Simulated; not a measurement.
# P_O in SnO2 (P4_2/mnm), charge +1

One charge state (+1) of a substitutional impurity in SnO2 (P4_2/mnm), run in a cell of 72 host atoms with 1 O taken out and 1 P put in.

Main program and level: unnamed code; plane-wave PAW DFT, r2SCAN; relaxation and single points of a defect supercell at fixed charge in a uniform background.

### 1. The structure

The cell holds 72 atoms: 24 Sn, 47 O and 1 P. Its edges and angles: a = 9.516 Å, b = 9.516 Å, c = 9.602 Å, α = 90.0°, β = 90.0°, γ = 90.0°. It derives from SnO2 (space group P4_2/mnm). Nearest the centre at fractional (0.403, 0.597, 0.500): P28 at 0.00 Å, Sn25 at 2.06 Å, Sn62 at 2.07 Å, Sn68 at 2.07 Å, O45 at 2.61 Å, O65 at 2.92 Å, O71 at 2.92 Å, O30 at 2.92 Å. The cell carries charge +1.

Structure file:

```xyz
72
Lattice="9.5155 0.0000 0.0000 0.0000 9.5155 0.0000 0.0000 0.0000 9.6020" Properties=species:S:1:pos:R:3 pbc="T T T"
Sn    2.3789    2.3789    1.6003
Sn    0.0000    0.0000    0.0000
O     0.9233    3.8345    1.6003
O     3.8345    0.9233    1.6003
O     1.4556    1.4556    0.0000
O     3.3022    3.3022    0.0000
Sn    2.3789    2.3789    4.8010
Sn    0.0000    0.0000    3.2007
O     0.9233    3.8345    4.8010
O     3.8345    0.9233    4.8010
O     1.4556    1.4556    3.2007
O     3.3022    3.3022    3.2007
Sn    2.3789    2.3789    8.0017
Sn    0.0000    0.0000    6.4014
O     0.9233    3.8345    8.0017
O     3.8345    0.9233    8.0017
O     1.4556    1.4556    6.4014
O     3.3022    3.3022    6.4014
Sn    2.3789    7.1366    1.6003
Sn    0.0000    4.7578    0.0000
O     0.9233    8.5922    1.6003
O     3.8345    5.6810    1.6003
O     1.4556    6.2134    0.0000
O     3.3022    8.0599    0.0000
Sn    2.3789    7.1366    4.8010
Sn    0.0000    4.7578    3.2007
O     0.9233    8.5922    4.8010
P     3.8345    5.6810    4.8010
O     1.4556    6.2134    3.2007
O     3.3022    8.0599    3.2007
Sn    2.3789    7.1366    8.0017
Sn    0.0000    4.7578    6.4014
O     0.9233    8.5922    8.0017
O     3.8345    5.6810    8.0017
O     1.4556    6.2134    6.4014
O     3.3022    8.0599    6.4014
Sn    7.1366    2.3789    1.6003
Sn    4.7578    0.0000    0.0000
O     5.6810    3.8345    1.6003
O     8.5922    0.9233    1.6003
O     6.2134    1.4556    0.0000
O     8.0599    3.3022    0.0000
Sn    7.1366    2.3789    4.8010
Sn    4.7578    0.0000    3.2007
O     5.6810    3.8345    4.8010
O     8.5922    0.9233    4.8010
O     6.2134    1.4556    3.2007
O     8.0599    3.3022    3.2007
Sn    7.1366    2.3789    8.0017
Sn    4.7578    0.0000    6.4014
O     5.6810    3.8345    8.0017
O     8.5922    0.9233    8.0017
O     6.2134    1.4556    6.4014
O     8.0599    3.3022    6.4014
Sn    7.1366    7.1366    1.6003
Sn    4.7578    4.7578    0.0000
O     5.6810    8.5922    1.6003
O     8.5922    5.6810    1.6003
O     6.2134    6.2134    0.0000
O     8.0599    8.0599    0.0000
Sn    7.1366    7.1366    4.8010
Sn    4.7578    4.7578    3.2007
O     5.6810    8.5922    4.8010
O     8.5922    5.6810    4.8010
O     6.2134    6.2134    3.2007
O     8.0599    8.0599    3.2007
Sn    7.1366    7.1366    8.0017
Sn    4.7578    4.7578    6.4014
O     5.6810    8.5922    8.0017
O     8.5922    5.6810    8.0017
O     6.2134    6.2134    6.4014
O     8.0599    8.0599    6.4014
```

Screening for the image-charge correction: ε∞ = (4.60, 4.60, 4.91), ε0 = (13.48, 13.48, 10.42), from a response run on this crystal (DFPT, PBEsol) at that run's own cell.

The cell's shortest repeat is 9.5 Å.

The run is spin-polarised, with the moment locked to 2 μB.

### 2. Relaxation, r2SCAN

Each atom starts 0.05 Å or so off its site in a random direction: a symmetric start keeps its symmetry, and would miss off-centre moves and Jahn–Teller distortions. Forces are taken at one point at (¼, ¼, ¼). The cell holds 1 electron fewer than the neutral one, with a uniform background that keeps it neutral on the whole. The moment is locked at 2 μB to get this spin state; other moments, where tried, are runs of their own.

Contents of qp1_M2.relax/input.yaml:

```yaml
crystal:
  lattice:
    - [4.75775154, 0.0, 0.0]
    - [0.0, 4.75775154, 0.0]
    - [0.0, 0.0, 3.20068146]
  atoms:
    - { symbol: Sn, position: [0.5, 0.5, 0.5] }
    - { symbol: Sn, position: [0.0, 0.0, 0.0] }
    - { symbol: O, position: [0.19405723, 0.80594277, 0.5] }
    - { symbol: O, position: [0.80594277, 0.19405723, 0.5] }
    - { symbol: O, position: [0.30594277, 0.30594277, 0.0] }
    - { symbol: O, position: [0.69405723, 0.69405723, 0.0] }
  supercell: [2, 2, 3]
  defects: [{ substitution: { at: 27, symbol: P } }]
total_charge: 1
basis:
  ecutwfc: 500
  xc_grid: 2
hamiltonian:
  xc: r2scan
  pseudopotentials: { kind: paw, paw: { folder: soft_1 } }
kpoints:
  mp_grid: { grid: [1, 1, 1], shift: [0.25, 0.25, 0.25] }
magnetization:
  spin_polarized: true
  initial_magnetization: 2
  spin_locking: { lock_magnetization: hard }
scf:
  occupations: { method: fixed }
  max_iter: 60
output:
  forces: true
  charged_corrections: { epsilon: [4.6, 4.6, 4.91], static_epsilon: [13.48, 13.48, 10.42] }
relax:
  f_tol: 0.02
  max_steps: 80
  random_displacement: { amplitude: 0.05, seed: 4371 }
checkpoint:
  write: "../qp1_M2.relax.run"
  compress: false
  write_wavefunctions: true
  write_every: 100000
```

The run is started by

```console
> dft run input.yaml --threads 4 --pin off --max-ram 15073MiB --backend cpu --events-out ev --progress --plain --runs-dir out
```

Numbers of over 12 decimals in the logs are rounded to 6 here.

The program printed:

```text
[... repeated set-up lines and file paths are left out, and long positions are rounded to six places ...]
Warning: This run holds its total moment fixed (magnetization.spin_locking.lock_magnetization: hard) and mixes its density by anderson or broyden (scf.mixing.algorithm, typed or taken by auto). [...]
Engine: dft, x86_64-unknown-linux-gnu
Pseudopotentials: kind: paw
Pseudopotential: Sn, paw, valence charge 14, recommended cutoff 500 eV (meta_gga), soft_1/Sn.paw
Pseudopotential: O, paw, valence charge 6, recommended cutoff 500 eV (meta_gga), soft_1/O.paw
Pseudopotential: P, paw, valence charge 5, recommended cutoff 500 eV (meta_gga), soft_1/P.paw
Functional definition: r2SCAN
  parameter k0 = 0.174
  parameter k1 = 0.065
  parameter a1 = 4.9479
  exchange = r2scan_x(k0 = k0, k1 = k1, a1 = a1)
  correlation = r2scan_c
Crystal: 72 atoms, lattice volume = 869.415 Å³
Basis set: ecut = 500 eV, 22119 PW (Γ), exchange–correlation on 144×144×144 points (8 copies of the dense FFT grid, shifted against one another)
Bands: 384, of which v1, the nominal top of the filled ones, is band 311 counted from 1 (310 counted from 0)
Symmetry: 1 space group operations
k-points: 1
Non-local potential: Sn, projectors of the file, l = 0: 2, l = 1: 2, l = 2: 2, l = 3: 1
Non-local potential: O, projectors of the file, l = 0: 2, l = 1: 2, l = 2: 1
Non-local potential: P, projectors of the file, l = 0: 2, l = 1: 2, l = 2: 1
PAW form: soft (Blöchl's): semilocal exchange-correlation on the pseudo side does not see the compensation charge
PAW frozen core: Sn, regenerated for the run's functional (the file was generated under x = pbe(κ = 0.804, μ = 0.219515), c = pbe(β = 0.066725))
PAW frozen core: O, regenerated for the run's functional (the file was generated under x = pbe(κ = 0.804, μ = 0.219515), c = pbe(β = 0.066725))
PAW frozen core: P, regenerated for the run's functional (the file was generated under x = pbe(κ = 0.804, μ = 0.219515), c = pbe(β = 0.066725))
PAW one-centre angular grid: Sn, 590 points (default); XC on 160 Gauss nodes
PAW one-centre angular grid: O, 302 points (default); XC on 160 Gauss nodes
PAW one-centre angular grid: P, 302 points (default); XC on 160 Gauss nodes
Initial density: superposition of atomic densities (chi_scale 0.1, normalization cell, long waves kept (reshape's long-wave potential 0.42 eV rms))
Starting moments: Σ|m| = 2 μB on 72 of 72 sites
Initial wavefunctions: pseudopotential atomic-orbital guess
Functional: x = r2scan, c = r2scan; τ floored in thin density (d = 2e-4 eV/Å³)
SCF iter   1: F=—  HF=-172426.527351 eV  |F-HF|=—  |Δ(HF+E_count)|=         —  Δρ=4.22e-2 (↑4.22e-2 ↓4.18e-2)  dr2=6.58e1  dr2_τ=1.44e0  dr2_m=1.92e-1  M=2.000 μB ∫|m|=2.102 μB  β_m=1.20  ethr=3.10e-3  ⟨swp⟩=5.0  Hψ=2938  notcnv=0  defer=136
preconditioner: auto → Resta (q_TF=auto, 2.580 Å⁻¹)  ε∞=3.3  [insulator: Δε(μ)=0.034 eV  Ē_g=20.887 eV  n_scr=250 (ndim 8)  ℏωp=31.4 eV  f_vac=0.000  ε∞_Penn≈3.3]
spin=Collinear: Resta preconditioning applied to the charge; magnetization (m = ρ↑ − ρ↓) channel mixes plain (no charge-response kernel on spin).
SCF iter   2: F=—  HF=-172419.786933 eV  |F-HF|=—  |Δ(HF+E_count)|=    6.74e0  Δρ=2.85e-2 (↑2.76e-2 ↓2.85e-2)  dr2=2.19e1  dr2_τ=1.30e-1  dr2_m=2.10e-1  M=2.000 μB ∫|m|=2.356 μB  β_m=1.20  ethr=3.10e-3  ⟨swp⟩=2.0  Hψ=1126  notcnv=0  defer=140  κ⁻¹=1.0e0(r=1)
SCF iter   3: F=—  HF=-172419.636321 eV  |F-HF|=—  |Δ(HF+E_count)|=   1.51e-1  Δρ=1.61e-2 (↑1.55e-2 ↓1.61e-2)  dr2=5.18e0  dr2_τ=5.60e-2  dr2_m=8.95e-2  M=2.000 μB ∫|m|=2.304 μB  β_m=1.20  ethr=3.10e-3  ⟨swp⟩=2.5  Hψ=929  notcnv=0  defer=139  κ⁻¹=1.3e-1(r=2)
SCF iter   4: F=—  HF=-172419.868796 eV  |F-HF|=—  |Δ(HF+E_count)|=   2.32e-1  Δρ=9.32e-3 (↑9.32e-3 ↓9.05e-3)  dr2=1.50e0  dr2_τ=2.75e-2  dr2_m=1.18e-2  M=2.000 μB ∫|m|=2.258 μB  β_m=1.20  ethr=8.34e-4  ⟨swp⟩=2.5  Hψ=1125  notcnv=0  defer=142  κ⁻¹=4.4e-2(r=3)
SCF iter   5: F=—  HF=-172420.049585 eV  |F-HF|=—  |Δ(HF+E_count)|=   1.81e-1  Δρ=4.11e-3 (↑4.00e-3 ↓4.11e-3)  dr2=2.68e-1  dr2_τ=6.72e-3  dr2_m=2.15e-3  M=2.000 μB ∫|m|=2.249 μB  β_m=1.20  ethr=2.42e-4  ⟨swp⟩=3.0  Hψ=1090  notcnv=0  defer=142  κ⁻¹=7.0e-3(r=4)
SCF iter   6: F=—  HF=-172420.108927 eV  |F-HF|=—  |Δ(HF+E_count)|=   5.93e-2  Δρ=1.36e-3 (↑1.36e-3 ↓1.36e-3)  dr2=3.21e-2  dr2_τ=9.30e-4  dr2_m=5.36e-4  M=2.000 μB ∫|m|=2.231 μB  β_m=1.20  ethr=4.31e-5  ⟨swp⟩=2.5  Hψ=926  notcnv=0  defer=142  κ⁻¹=1.5e-3(r=5)
SCF iter   7: F=—  HF=-172420.122166 eV  |F-HF|=—  |Δ(HF+E_count)|=   1.32e-2  Δρ=6.94e-4 (↑6.94e-4 ↓6.71e-4)  dr2=8.02e-3  dr2_τ=2.07e-4  dr2_m=6.70e-5  M=2.000 μB ∫|m|=2.227 μB  β_m=1.20  ethr=5.17e-6  ⟨swp⟩=2.0  Hψ=924  notcnv=0  defer=142  κ⁻¹=1.6e-4(r=6)
SCF iter   8: F=—  HF=-172420.127740 eV  |F-HF|=—  |Δ(HF+E_count)|=   5.57e-3  Δρ=3.16e-4 (↑3.03e-4 ↓3.16e-4)  dr2=1.60e-3  dr2_τ=3.73e-5  dr2_m=2.36e-5  M=2.000 μB ∫|m|=2.231 μB  β_m=1.20  ethr=1.29e-6  ⟨swp⟩=2.0  Hψ=1316  notcnv=0  defer=142  κ⁻¹=3.2e-5(r=7)
SCF iter   9: F=—  HF=-172420.128431 eV  |F-HF|=—  |Δ(HF+E_count)|=   6.90e-4  Δρ=1.46e-4 (↑1.37e-4 ↓1.46e-4)  dr2=3.66e-4  dr2_τ=7.35e-6  dr2_m=9.45e-6  M=2.000 μB ∫|m|=2.232 μB  β_m=1.20  ethr=2.58e-7  ⟨swp⟩=2.0  Hψ=1217  notcnv=0  defer=142  κ⁻¹=8.4e-6(r=8)
SCF iter  10: F=—  HF=-172420.128527 eV  |F-HF|=—  |Δ(HF+E_count)|=   9.64e-5  Δρ=7.09e-5 (↑7.09e-5 ↓6.65e-5)  dr2=9.35e-5  dr2_τ=1.71e-6  dr2_m=1.47e-6  M=2.000 μB ∫|m|=2.232 μB  β_m=1.20  ethr=5.88e-8  ⟨swp⟩=2.0  Hψ=1087  notcnv=0  defer=142  κ⁻¹=7.5e-6(r=8)
SCF iter  11: F=—  HF=-172420.128559 eV  |F-HF|=—  |Δ(HF+E_count)|=   3.20e-5  Δρ=3.50e-5 (↑2.96e-5 ↓3.50e-5)  dr2=2.33e-5  dr2_τ=3.42e-7  dr2_m=1.36e-6  M=2.000 μB ∫|m|=2.232 μB  β_m=1.20  ethr=1.50e-8  ⟨swp⟩=2.0  Hψ=1048  notcnv=0  defer=142  κ⁻¹=6.6e-6(r=8)
SCF iter  12: F=-172420.128567 eV  HF=-172420.128567 eV  |F-HF|=1.59e-7  |Δ(HF+E_count)|=   8.12e-6  Δρ=1.74e-5 (↑1.55e-5 ↓1.74e-5)  dr2=7.60e-6  dr2_τ=7.97e-8  dr2_m=9.75e-8  M=2.000 μB ∫|m|=2.232 μB  ethr=1.61e-9  ⟨swp⟩=5.0  Hψ=2311  notcnv=0
SCF 1 converged in 12 iterations: F = -172420.128567 eV  dr2 = 7.60e-6
  greatest PAW one-centre occupation: 0.996 electrons in one spin orbital (limit 2), on the Sn atom at site 1 (counted from 0), in its partial waves of l = 2
relax step   1: F+E_penalty+E_count = -172420.12856708 eV  Δ(F+E_penalty+E_count) = +0.000e0 eV  max|allowed force component| = 1.054e1 eV/Å  Δτ_max = 0.0000 Å  (12 SCF iters, dr2 threshold 1.00e-5 eV, accepted)
[... the SCF cycles and remarks between the steps are left out from here to the last step ...]
[...]
SCF iter   6: F=—  HF=-172426.891400 eV  |F-HF|=—  |Δ(HF+E_count)|=   1.08e-3  Δρ=2.81e-5 (↑2.71e-5 ↓2.81e-5)  dr2=2.08e-5  dr2_τ=2.48e-7  dr2_m=3.80e-7  M=2.000 μB ∫|m|=2.181 μB  β_m=1.20  ethr=1.59e-8  ⟨swp⟩=2.0  Hψ=1144  notcnv=0  defer=139  κ⁻¹=3.6e-4(r=5)
SCF iter   7: F=—  HF=-172426.891403 eV  |F-HF|=—  |Δ(HF+E_count)|=   3.88e-6  Δρ=8.93e-6 (↑8.76e-6 ↓8.93e-6)  dr2=1.74e-6  dr2_τ=3.96e-8  dr2_m=8.49e-8  M=2.000 μB ∫|m|=2.181 μB  β_m=1.20  ethr=3.35e-9  ⟨swp⟩=2.5  Hψ=1255  notcnv=0  defer=139  κ⁻¹=6.3e-5(r=6)
SCF iter   8: F=—  HF=-172426.891405 eV  |F-HF|=—  |Δ(HF+E_count)|=   1.20e-6  Δρ=5.75e-6 (↑5.55e-6 ↓5.75e-6)  dr2=6.12e-7  dr2_τ=1.21e-8  dr2_m=5.37e-9  M=2.000 μB ∫|m|=2.181 μB  β_m=1.20  ethr=2.79e-10  ⟨swp⟩=3.0  Hψ=1308  notcnv=0  defer=139  κ⁻¹=5.8e-6(r=7)
SCF iter   9: F=—  HF=-172426.891405 eV  |F-HF|=—  |Δ(HF+E_count)|=   7.49e-7  Δρ=3.21e-6 (↑3.21e-6 ↓3.12e-6)  dr2=1.69e-7  dr2_τ=3.97e-9  dr2_m=2.63e-9  M=2.000 μB ∫|m|=2.181 μB  β_m=1.20  ethr=9.84e-11  ⟨swp⟩=3.0  Hψ=1398  notcnv=0  defer=139  κ⁻¹=2.1e-6(r=8)
SCF iter  10: F=—  HF=-172426.891406 eV  |F-HF|=—  |Δ(HF+E_count)|=   2.53e-7  Δρ=1.60e-6 (↑1.37e-6 ↓1.60e-6)  dr2=4.92e-8  dr2_τ=6.84e-10  dr2_m=1.36e-9  M=2.000 μB ∫|m|=2.181 μB  β_m=1.20  ethr=1.61e-11  ⟨swp⟩=5.0  Hψ=2311  notcnv=0  κ⁻¹=5.8e-6(r=8)
SCF iter  11: F=-172426.891406 eV  HF=-172426.891406 eV  |F-HF|=3.46e-9  |Δ(HF+E_count)|=   2.85e-8  Δρ=8.22e-7 (↑8.22e-7 ↓8.18e-7)  dr2=1.80e-8  dr2_τ=1.78e-10  dr2_m=7.97e-11  M=2.000 μB ∫|m|=2.181 μB  ethr=7.91e-12  ⟨swp⟩=4.0  Hψ=1974  notcnv=0
SCF 12 converged in 11 iterations: F = -172426.891406 eV  dr2 = 1.80e-8
relax step  12: F+E_penalty+E_count = -172426.89140563 eV  Δ(F+E_penalty+E_count) = -9.261e-4 eV  max|allowed force component| = 1.943e-2 eV/Å  Δτ_max = 0.0100 Å  (11 SCF iters, accepted)
NSCF: frozen V_eff on 1 k-points
the band table was solved once a step of the walk had ended and its energy, with any forces and stress, was formed, with the checks that follow a solve (3306 applications of the Hamiltonian). They found nothing against the state; [...]
iter 1 solved again at ethr=2.91e-12 eV; its pass at ethr=3.10e-3 eV (dr2=1.81e-8 eV) is discarded
SCF iter   1: F=—  HF=-172426.891406 eV  |F-HF|=—  |Δ(HF+E_count)|=         —  Δρ=8.20e-7 (↑8.20e-7 ↓8.17e-7)  dr2=1.79e-8  dr2_τ=1.78e-10  dr2_m=8.01e-11  M=2.000 μB ∫|m|=2.181 μB  β_m=1.20  ethr=2.91e-12  ⟨swp⟩=2.5  Hψ=2764  notcnv=0
SCF iter   2: F=-172426.891406 eV  HF=-172426.891406 eV  |F-HF|=2.91e-9  |Δ(HF+E_count)|=   2.62e-9  Δρ=6.09e-7 (↑6.09e-7 ↓6.09e-7)  dr2=9.89e-9  dr2_τ=8.72e-11  dr2_m=4.00e-12  M=2.000 μB ∫|m|=2.181 μB  ethr=2.88e-12  ⟨swp⟩=3.0  Hψ=1400  notcnv=0
SCF 13 converged in 2 iterations: F = -172426.891406 eV  dr2 = 9.89e-9
NSCF: frozen V_eff on 1 k-points
the band table was solved once a step of the walk had ended and its energy, with any forces and stress, was formed, with the checks that follow a solve (2418 applications of the Hamiltonian). They found nothing against the state; [...]
SCF converged after 2 iterations
Stability not checked: this state was not tested for a lower state beside it, because the mixer in use, unlike msr1, does not test its closes by its own steps (another_mixer; see scf.mixing.algorithm and scf.lower_state_search)
Magnetization: 2.0000 μB (312.0000 up, 310.0000 down)
Absolute magnetization: 2.1870 μB (∫|ρ↑−ρ↓|, with the PAW one-centre terms)
Spin contamination: 0.0106 ħ² per cell (⟨S²⟩ above its minimum at these occupations)
Per-site moments (μB) at R_I (Å): [(0.000239837, 0.841557), (3.873687870757955e-5, 0.839755), (-0.0011039, 0.850406), [... 69 left out ...]
Free energy (F): -172426.891406 eV
Harris-Foulkes:  -172426.891406 eV  (|F-HF|=2.91e-9)
Internal energy: -172426.891406 eV  (E = F + TS)
E sigma→0 (E₀):  -172426.891406 eV
Fermi energy:    9.756866 (↑ 9.756866, ↓ 9.725510) eV
--- Per-component energies (eV) ---
  E_band       = -1824.013507
  E_kinetic    = 12155.826130
  E_local      = -38199.957447  (includes V_loc(G=0)·N_el)
  E_nonlocal   = 5956.514266
  E_hartree    = 17506.156485
  E_xc         = -6147.138054
  E_vxc        = -6866.535195  (∫ρ·V_xc dr)
  E_paw        = -113922.687617  (= ΣΔE_a)
  E_vpaw       = -10311.071391  (= ΣTr[D̂ρ^β])
  E_aug_tail   = 0.014795  (compensation charges beyond the density's cutoff)
  E_vtau       = 428.882650  (kinetic-family band-sum trace: ∫τ·v_τ [+ j·A + Jᵃ·Aᵃ] dr)
  E_ewald      = -49791.675595
  E_core_change = 16.055634  (= ΣΔE_core)
  E_smearing   = -0.000000  (= −TS)
  E_closure    = 0.000000  (closes the sum)
  E_deformation_potential = 17.824677  (in the stress; not in F)
  Σ components = -172426.891406   (vs F -172426.891406, Δ=0.00e0)
--- Forces (eV/Å), atoms counted from 1 ---
  atom   1  Sn     0.00917588    -0.00047426     0.00040145
  atom   2  Sn    -0.00217733    -0.00152024    -0.00475223
  [... 22 atoms left out ...]
  atom  25  Sn     0.00670532    -0.01268130     0.01364395
  [... 2 atoms left out ...]
  atom  28  P      0.01321228     0.00050812     0.01225620
  atom  29  O     -0.01073639    -0.00202435    -0.00784347
  [... 5 atoms left out ...]
  atom  35  O     -0.01568216    -0.01081824     0.00768008
  atom  36  O      0.01157890     0.01152104     0.00781384
  [... 8 atoms left out ...]
  atom  45  O     -0.00281686     0.00028713     0.00441479
  [... 16 atoms left out ...]
  atom  62  Sn     0.00340580     0.00002933     0.00846193
  [... 2 atoms left out ...]
  atom  65  O      0.00294299     0.00266877    -0.00136917
  [... 2 atoms left out ...]
  atom  68  Sn    -0.00322342    -0.00560823     0.00691838
  [... 2 atoms left out ...]
  atom  71  O     -0.00140590    -0.00013856    -0.00059235
  [... 1 atom left out ...]
  max |Σ_I F_I| component: 1.68e-3 eV/Å
--- Charged-cell corrections in eV (Makov–Payne, q = +1.000 e, ε = [13.480, 13.480, 10.420]) ---
  F (periodic)     = -172426.891406  (uncorrected; the corrections below are reported, never added to it)
  E_corr1          = +0.171879  (monopole, q²α_M/2ε̄L, of the cell on which ε is isotropic)
  F Makov-Payne    = -172426.719526  (F + E_corr1; no measured alignment; for a localised charge, not one spread in a band: unchecked)
  no potential alignment in this run, which stands beside a crystal: run the host's input off dft write-host-input, and read the two finished runs by dft place-levels (neither reads a slab, a wire or a sheet, whose cell leaves a vacuum)
--- Band table (eV) ---
  k-point 0 ↑: bands = ["-12.7607", "-12.6210", "-12.5509", "-12.4692", [... 376 left out ...] "20.8853", "20.9849", "21.0126", "21.0411"]
  k-point 0 ↓: bands = ["-12.7553", "-12.6029", "-12.5315", "-12.4582", [... 376 left out ...] "20.9295", "21.0248", "21.0526", "21.0850"]
--- Relaxed structure (12 steps of the walk, 9 accepted, 0 SCFs on fresh bases) ---
  F+E_penalty+E_count = -172426.89140563 eV   max|allowed force component| = 1.943e-2 eV/Å
  atoms:
    - { symbol: Sn, position: [0.250283, 0.247734, 0.165300] }
    - { symbol: Sn, position: [0.003560, -0.002889, 0.001464] }
    [... 22 atoms left out ...]
    - { symbol: Sn, position: [0.238295, 0.784904, 0.507094] }
    [... 2 atoms left out ...]
    - { symbol: P, position: [0.337795, 0.559781, 0.490429] }
    - { symbol: O, position: [0.149597, 0.659122, 0.333939] }
    [... 5 atoms left out ...]
    - { symbol: O, position: [0.138151, 0.669850, 0.673439] }
    - { symbol: O, position: [0.347721, 0.854536, 0.674168] }
    [... 8 atoms left out ...]
    - { symbol: O, position: [0.607565, 0.404374, 0.501172] }
    [... 16 atoms left out ...]
    - { symbol: Sn, position: [0.515936, 0.487751, 0.323750] }
    [... 2 atoms left out ...]
    - { symbol: O, position: [0.654481, 0.652761, 0.334315] }
    [... 2 atoms left out ...]
    - { symbol: Sn, position: [0.515945, 0.490182, 0.675276] }
    [... 2 atoms left out ...]
    - { symbol: O, position: [0.652652, 0.654311, 0.666020] }
    [... 1 atom left out ...]
```

Run time: 9.8 min. Hardware: 4 threads of Intel Xeon Platinum 8559C (Emerald Rapids), shared host; peak memory 5 GiB.

Step by step:

```
step  energy less that of the first step (eV)  largest force component (eV/Å)
   1                                   0.0000                         10.5415
   2                                  -4.4865                          3.5929
   3                                  -6.1778                          1.0181
   4                                  -6.4151                          0.9008
   5                                  -6.5754                          0.9144
   6                                  -6.6996                          0.4657
   7                                  -6.6895                          0.5591
   8                                  -6.7495                          0.2282
   9                                  -6.7401                          0.2166
  10                                  -6.7619                          0.0535
  11                                  -6.7469                          0.3362
  12                                  -6.7628                          0.0194
```

Relaxation steps 7, 9, 11 were tried and not accepted.

The atoms that moved most (Å, from the sites as typed, ahead of the random displacement, the mean shift of all atoms taken out):

```
atom      dx      dy      dz  length
 P28  -0.625  -0.359  -0.099   0.727
Sn25  -0.116   0.328   0.061   0.353
 O35  -0.145   0.156   0.058   0.221
Sn62   0.147  -0.121  -0.099   0.215
 O12   0.100  -0.170  -0.038   0.201
Sn68   0.147  -0.098   0.076   0.192
 O27  -0.093   0.146   0.006   0.174
 O39   0.066  -0.012  -0.091   0.113
```

The largest force component ends at 0.0194 eV/Å, within the tolerance of 0.02 eV/Å. The energy fell by 6.76 eV, counted from the randomly displaced start.

Neighbours of P28 at the end:

```
atom  distance (Å)
Sn25         2.348
Sn62         2.430
 O29         2.522
Sn68         2.542
  O9         2.642
 O12         2.684
 O18         2.694
 O35         2.792
```

(Continued in part 2 of 2.)

[Logs are printed without paths, hosts, clocks, repeated set-up lines and the standing remarks that a program may print on its own settings, such as how far it seeks lower states.]

[Hosts, paths, dates, database ids (printed as entryN), source tags and the programs' standing remarks are cut or masked in the printed files.]

[A defect's name tells the site on which it was built; relaxed atoms can leave that site.]

[For some hosts the program warned that the k-mesh of the response run may be too coarse for force constants and the static dielectric constant; such warnings are not shown here.]
